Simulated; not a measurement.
# Bands by layer and vacuum level of the (100) face of rock-salt YAs (8-atom slab), part 3 of 4

Aim: the bands that angle-resolved photoemission would see on the (100) face of rock-salt YAs (8-atom slab), and the vacuum level.

DFT, PBEsol, plane-wave PAW, default files, scalar-relativistic (the session's first sound run).

So far, work function, upper face (eV): step 3 (relaxation) 4.03.

### 4. Bands by layer (continued)

Sums over each group's atoms; left-over states aren't shared out by site. Site centres, by row:

```
       group  element  shell  occupied states  centre of occupied part (eV)  centre up to the window's top (eV)
     layer 1       As     4s            1.614                        -9.401                              -9.358
     layer 1       As     4p            3.974                        -2.055                              -1.912
     layer 1        Y     5s             0.46                        -5.938                              -5.105
     layer 1        Y     4p            5.897                        -22.54                              -22.54
     layer 1        Y     4d            1.934                        -2.816                              -1.557
     layer 2       As     4s            1.551                        -9.948                              -9.894
     layer 2       As     4p            3.929                        -2.686                              -2.551
     layer 2        Y     5s            0.462                        -6.662                              -6.465
     layer 2        Y     4p            5.882                        -22.39                              -22.39
     layer 2        Y     4d            2.008                         -3.24                               -1.84
     layer 3       As     4s            1.551                        -9.948                              -9.894
     layer 3       As     4p            3.929                        -2.686                              -2.551
     layer 3        Y     5s            0.462                        -6.662                              -6.465
     layer 3        Y     4p            5.882                        -22.39                              -22.39
     layer 3        Y     4d            2.008                         -3.24                               -1.84
other layers       As     4s            1.614                        -9.401                              -9.358
other layers       As     4p            3.974                        -2.055                              -1.912
other layers        Y     5s             0.46                        -5.938                              -5.105
other layers        Y     4p            5.897                        -22.54                              -22.54
other layers        Y     4d            1.934                        -2.816                              -1.557
```

Window up to 1.8 eV. Shell moments, by row:

```
element  shell  occupied states an atom  centre of occupied part (eV)  rms width of occupied part (eV)  centre up to the window's top (eV)  rms width up to the window's top (eV)
     As     4s                    1.582                        -9.669                              1.9                              -9.621                                  2.032
     As     4p                    3.952                        -2.369                            2.862                              -2.228                                  2.886
      Y     5s                    0.461                        -6.301                            4.221                              -5.754                                   4.53
      Y     4p                    5.889                        -22.46                           0.1529                              -22.46                                 0.1529
      Y    5p*                   0.1437                        -3.777                            3.357                              -2.621                                  3.645
      Y     4d                    1.971                        -3.032                            3.153                              -1.702                                  3.284
```

Shapes are the site's partial DOS without matrix elements, which overweights lines from ligand s bands. Emission peaks, by row:

```
                        line  energy (eV)  height (%)
           As K-beta valence        -1.75         100
As K-beta valence, E along x        -1.85       98.59
As K-beta valence, E along y        -1.85       98.59
As K-beta valence, E along z         -1.6       103.8
                    As L3-N1         -9.7         100
                   Y L-beta2         -9.7       18.97
                   Y L-beta2        -1.65         100
```

Recipe: projected DOS times atomic cross section and asymmetry factor (linear light, 30° from the polarisation), occupied states only, Fermi edge at 300 K, a Lorentzian width of 0.2 eV growing by 0.03 eV per eV of binding energy, and a resolution of 0.6 eV. Each atom is damped by exp[−depth/(λ cos θ)], θ = 0° from the normal, λ from the universal curve. Curves are cut 10 eV under the photon energy, above any shell that the free atom's threshold puts out of reach, or at the lower edge of the window: 11.2 eV at 21.2 eV, 24.6 eV at 40.8 eV, 24.6 eV at 1253.6 eV, 24.6 eV at 1486.7 eV and 24.6 eV at 5414.7 eV. A star in tables and legends marks shells that hold the states left over by the projection (0.3 % of the filled ones), a stand-in for orbitals that the files don't project on. Matrix elements of the solid and inelastic losses aren't modelled, nor non-dipole terms, which matter above 3 keV.

How the area divides among the shells (%):

```
shell  21.2 eV  40.8 eV  1253.6 eV  1486.7 eV  5414.7 eV
As 4s      0.1      2.2        9.3        9.7       17.8
As 4p     48.1      5.2       12.7       12.4        9.2
 Y 4p      0.0     80.1       72.5       73.1       70.7
 Y 4d     51.6     12.2        4.9        4.1        1.0
```

Cross sections used, in Mb an electron:

```
shell  21.2 eV  40.8 eV  1253.6 eV  1486.7 eV  5414.7 eV
As 4s   0.0061    0.082     0.0012     9.1e-4     6.7e-5
As 4p      1.3     0.10     7.6e-4     5.2e-4     1.8e-5
 Y 4p        -     0.84     0.0029     0.0021     8.9e-5
 Y 4d      4.2     0.46     6.7e-4     4.0e-4     4.7e-6
```

Regions along c: top from 15.3 to 20.7 Å, middle from 11.6 to 13.1 Å. The middle region lies between layers and holds no atom.

States with weight above 0.08 nearest the zero at (½,0) of the zone, within the window kept, -4.1 to 2.1 eV (levels that the program groups as degenerate share a row):

```
E (eV)  weight, total  weight, top  weight, middle
 -2.77           2.00         0.12            0.38
 -2.36           2.00         0.45            0.05
 -1.91           2.00         0.20            0.61
 -1.79           2.00         0.77            0.18
 -1.23           2.00         0.66            0.05
 -0.59           2.00         0.79            0.06
 -0.03           2.00         0.49            0.31
  1.55           2.00         0.59            0.10
```

States with weight above 0.08 nearest the zero at Γ of the zone, within the window kept, -4.1 to 2.1 eV (levels that the program groups as degenerate share a row):

```
E (eV)  weight, total  weight, top  weight, middle
 -1.66           1.00         0.42            0.03
 -0.84           1.00         0.33            0.10
 -0.81           2.00         0.07            0.34
 -0.53           2.00         0.31            0.10
 -0.43           1.00         0.12            0.11
 -0.03           2.00         0.85            0.08
  0.01           1.00         0.31            0.01
  0.27           2.00         0.76            0.04
  0.67           1.00         0.38            0.06
  1.17           1.00         0.19            0.03
```

States with weight above 0.08 nearest the zero at (0,½) of the zone, within the window kept, -4.1 to 2.1 eV (levels that the program groups as degenerate share a row):

```
E (eV)  weight, total  weight, top  weight, middle
 -4.12           2.00         0.19            0.35
 -3.49           2.00         0.74            0.05
 -2.05           2.00         0.04            0.21
 -2.04           2.00         0.26            0.46
 -1.64           2.00         0.96            0.00
 -1.57           2.00         0.77            0.08
```

States with weight above 0.08 nearest the zero at (½,½) of the zone, within the window kept, -4.1 to 2.1 eV (levels that the program groups as degenerate share a row):

```
E (eV)  weight, total  weight, top  weight, middle
 -4.12           2.00         0.19            0.35
 -3.49           2.00         0.74            0.05
 -2.05           2.00         0.04            0.21
 -2.04           2.00         0.26            0.46
 -1.64           2.00         0.96            0.00
 -1.57           2.00         0.77            0.08
```

The largest force component on a free atom is 0.021 eV/Å, so the atoms are at rest for these settings too. At the Fermi level the DOS is 0.97 states/eV a cell, and on the broadened curves Y 4d holds 56 % of the total there.

### 5. Core holes

System of this step: YAs. The cell holds 16 atoms: 8 As and 8 Y. Cell: a = 8.217 Å, b = 5.810 Å, c = 24.715 Å, α = 90.0°, β = 90.0°, γ = 135.0°. It derives from YAs. How the cell was made: stoichiometric; both faces alike. Regions: L1, 4 atoms (2 As and 2 Y); L2, 4 atoms (2 As and 2 Y); L3, 4 atoms (2 As and 2 Y); rest, 4 atoms (2 As and 2 Y). Vacuum lies along c.

XPS shifts tell sites apart. Each chosen atom gets a core hole in a self-consistent pass of its own, in a cell repeated 2×1×1 to part the hole from its images.

Input file input.yaml:

```yaml
crystal:
  lattice:
    - [8.2165807974, 0.0, 0.0]
    - [-4.1082903987, 4.1082903987, 0.0]
    - [0.0, 0.0, 24.715]
  atoms:
    - { symbol: As, position: [0.5, 1.0, 0.6773638673] }
    - { symbol: As, position: [1.0, 1.0, 0.6773638673] }
    - { symbol: "Y", position: [0.5, 0.5, 0.6710485277] }
    - { symbol: "Y", position: [1.0, 0.5, 0.6710485277] }
    - { symbol: As, position: [0.5, 0.5, 0.558769978] }
    - { symbol: As, position: [1.0, 0.5, 0.558769978] }
    - { symbol: "Y", position: [0.5, 1.0, 0.558769978] }
    - { symbol: "Y", position: [1.0, 1.0, 0.558769978] }
    - { symbol: As, position: [0.5, 1.0, 0.441230022] }
    - { symbol: As, position: [1.0, 1.0, 0.441230022] }
    - { symbol: "Y", position: [0.5, 0.5, 0.441230022] }
    - { symbol: "Y", position: [1.0, 0.5, 0.441230022] }
    - { symbol: As, position: [0.5, 0.5, 0.3226361327] }
    - { symbol: As, position: [1.0, 0.5, 0.3226361327] }
    - { symbol: "Y", position: [0.5, 1.0, 0.3289514723] }
    - { symbol: "Y", position: [1.0, 1.0, 0.3289514723] }
kpoints:
  mp_grid: { grid: [10, 10, 1] }
scf:
  occupations: { method: fermi_dirac, width: 0.05 }
  n_extra_bands: 8
hamiltonian:
  xc: pbesol
  pseudopotentials: { kind: paw }
output:
  forces: true
  write_potential: true
  volumetric_format: []
  core_levels:
    shells: { "Y": "3d", As: "3d" }
    counted_from: fermi_level
    add_spin: false
```

The run is started by

```bash
dft run input.yaml --threads 4 --pin off --max-ram 8192MiB --backend cpu --events-out ev --progress --plain --runs-dir out
```

Numbers of over 12 decimals in the logs are rounded to 6 here.

Log:

```text
[...]
Crystal: 16 atoms, lattice volume = 834.282 Å³
Basis set: ecut = 420 eV, 16383 PW (Γ), exchange–correlation on 120×80×360 points (8 copies of the dense FFT grid, shifted against one another)
Bands: 112, of which v1, the nominal top of the filled ones, is band 104 counted from 1 (103 counted from 0)
Symmetry: 32 space group operations
[...]
k-points: 21 of 100
[...]
SCF iter   1: F=—  HF=-68886.861599 eV  |F-HF|=—  |Δ(HF+E_count)|=         —  Δρ=1.59e-3  dr2=3.99e-2  ethr=1.77e-3  ⟨swp⟩=6.4  Hψ=8851  notcnv=0
[...]
SCF iter   7: F=-68886.856732 eV  HF=-68886.856732 eV  |F-HF|=1.43e-8  |Δ(HF+E_count)|=   1.59e-7  Δρ=2.00e-6  dr2=5.86e-8  ethr=4.81e-11  ⟨swp⟩=15.2  Hψ=17143  notcnv=0
SCF 1 converged in 7 iterations: F = -68886.856732 eV  dr2 = 5.86e-8
[...]
── core hole 1/4: 3d of As 0 ──
── 3d of As 0: 39.925 eV over the cell without the hole, in 10 iterations ──
── core hole 2/4: 3d of Y 2 ──
── 3d of Y 2: 155.536 eV over the cell without the hole, in 10 iterations ──
── core hole 3/4: 3d of As 4 ──
── 3d of As 4: 40.199 eV over the cell without the hole, in 9 iterations ──
── core hole 4/4: 3d of Y 6 ──
── 3d of Y 6: 155.362 eV over the cell without the hole, in 10 iterations ──
SCF converged after 7 iterations
Free energy (F): -68886.856732 eV
[...]
Internal energy: -68886.839899 eV  (E = F + TS)
E sigma→0 (E₀):  -68886.848316 eV
Entropy (-TS):   -0.016834 eV (-1.052 meV/atom)
Fermi energy:    2.809303 eV
[...]
--- Forces (eV/Å), atoms counted from 1 ---
  atom   1  As    -0.00000000     0.00000000    -0.02079803
  atom   2  As    -0.00000000     0.00000000    -0.02079803
  atom   3  Y      0.00000000     0.00000000     0.01630602
  atom   4  Y      0.00000000    -0.00000000     0.01630602
  atom   5  As     0.00000000    -0.00000000    -0.29311487
  atom   6  As     0.00000000    -0.00000000    -0.29311487
  atom   7  Y     -0.00000000     0.00000000     0.01601548
  atom   8  Y      0.00000000     0.00000000     0.01601548
  atom   9  As     0.00000000     0.00000000     0.29311487
  atom  10  As     0.00000000    -0.00000000     0.29311487
  atom  11  Y      0.00000000     0.00000000    -0.01601548
  atom  12  Y      0.00000000     0.00000000    -0.01601548
  atom  13  As    -0.00000000     0.00000000     0.02079803
  atom  14  As     0.00000000    -0.00000000     0.02079803
  atom  15  Y      0.00000000     0.00000000    -0.01630602
  atom  16  Y      0.00000000    -0.00000000    -0.01630602
  max |Σ_I F_I| component: 1.21e-16 eV/Å
--- Band table (eV; the first three rows and the last of 21) ---
  k-point 0: bands = [... 100 lower, 2.3827, 2.7900, 2.7900, 2.7910, 2.7910, 2.8216, 3.0856, 3.0856, ... 4 higher]
  k-point 1: bands = [... 100 lower, 2.2322, 2.3914, 2.5259, 2.7202, 3.0098, 3.0787, 3.0787, 3.3725, ... 4 higher]
  k-point 2: bands = [... 100 lower, 1.7932, 1.8731, 2.0200, 2.1152, 3.5924, 3.5924, 3.7337, 4.0480, ... 4 higher]
  k-point 20: bands = [... 100 lower, 1.8507, 1.8507, 1.8838, 1.8838, 3.4712, 3.4712, 4.7974, 4.7974, ... 4 higher]
--- Core levels from the Fermi level (as output.core_levels.counted_from types it; a hole's nearest image at 5.8 Å) ---
  the holes have no spin, as output.core_levels.add_spin types it
  atom         alike  shell      binding/eV   shift/eV difference/eV images/eV   SCF
  As 0             4     3d          39.925     +0.000        39.925         –    10
  Y 2              4     3d         155.536     +0.000       155.536         –    10
  As 4             4     3d          40.199     +0.274        40.199         –     9
  Y 6              4     3d         155.362     -0.174       155.362         –    10
  the dataset of As with a 3d hole: scattering error 0.004 eV; free atom: scalar-relativistic, large and small components
  the two lines of As's 3d: 3d3/2 +0.411 eV and 3d5/2 -0.274 eV off its levels, 2 : 3 in strength
  the dataset of Y with a 3d hole: scattering error 0.003 eV; free atom: scalar-relativistic, large and small components
  the two lines of Y's 3d: 3d3/2 +1.226 eV and 3d5/2 -0.817 eV off its levels, 2 : 3 in strength
```

The job ended after 5.5 min (4 threads of Arm Neoverse V2, shared host; peak memory 3.2 GiB).

Numbers from this step:

| Property | Result |
| --- | --- |
| free energy | -68886.8567 eV |
| energy at zero smearing | -68886.8483 eV |
| smearing term TS | 0.01683 eV |
| Fermi energy | 2.809 eV |
| symmetry operations | 32 |
| work function, upper face | 4.030 eV |
| work function, lower face | 4.030 eV |

Levels are total-energy differences with one electron taken from the core. The electron goes to the Fermi level, so the difference is a binding energy from E_F. The hole's nearest image is 5.8 Å away, and the holes carry no spin, so absolute levels are rough.

```
atom   region  shell  level (eV)  shift (eV)  potential at nucleus, shift (V)     j lines (eV)  doubts
 As1  layer 1     3d       39.92       -0.27                            -0.23    40.34 / 39.65       -
  Y3  layer 1     3d      155.54       +0.17                            +0.22  156.76 / 154.72       -
 As5  layer 2     3d       40.20       +0.00                            +0.00    40.61 / 39.92       -
  Y7  layer 2     3d      155.36       +0.00                            +0.00  156.59 / 154.54       -
```

Levels of p, d and f shells are means over their two j lines, weighted by degeneracy; the splitting comes from the atom's own solve. Shifts count from the last listed atom of each element. A higher potential at the nucleus binds core electrons more tightly, so that column is a rough initial-state shift.

The As 3d lines of the listed atoms alone (other atoms of the cell aren't counted), as Gaussians 0.3 eV wide, no depth weighting. Intensity against As 3d level; read off at these points:

```
As 3d level (eV)  intensity (%)
           39.10        0.00802
           39.20          0.173
           39.30           2.02
           39.40           12.8
           39.50           44.1
           39.60           84.5
           39.70           99.8
           39.80           98.4
           39.87          100.0
           39.90           99.1
           40.00           77.6
           40.10           45.0
           40.20           42.1
           40.30           60.4
           40.39           66.7
           40.40           66.6
           40.50           65.8
           40.60           65.1
           40.70           46.7
           40.80           19.4
           40.90           4.43
           41.00          0.546
           41.10         0.0364
           41.20        0.00132
```

The Y 3d lines of the listed atoms alone (other atoms of the cell aren't counted), as Gaussians 0.3 eV wide, no depth weighting. Table of intensity by Y 3d level; read off at these points:

```
Y 3d level (eV)  intensity (%)
         154.00        0.00711
         154.10          0.150
         154.20           1.66
         154.30           10.4
         154.40           36.0
         154.50           73.9
         154.60           98.3
         154.64           99.9
         154.70           92.5
         154.80           60.1
         154.90           24.4
         155.00           5.75
         155.10          0.737
         155.20         0.0531
         155.30        0.00204
         155.40              0
         155.50              0
         155.60              0
         155.70              0
         155.80              0
         155.90              0
         156.00        0.00107
         156.10         0.0276
         156.20          0.422
         156.30           3.35
         156.40           15.0
         156.50           38.2
         156.60           60.6
         156.67           66.7
         156.70           65.9
         156.80           51.0
         156.90           25.7
         157.00           7.70
         157.10           1.30
         157.20          0.121
         157.30        0.00592
```

[end of part 3 of 4]

[Logs are printed without paths, hosts, clocks, repeated set-up lines and the standing remarks that a program may print on its own settings, such as how far it seeks lower states.]

[Hosts, paths, dates, database ids (printed as entryN), source tags and the programs' standing remarks are cut or masked in the printed files.]

[Maps of the electrostatic potential energy from the program leave out the sawtooth potential of an applied field or a dipole correction, so their vacuum need not be flat; work functions include it.]
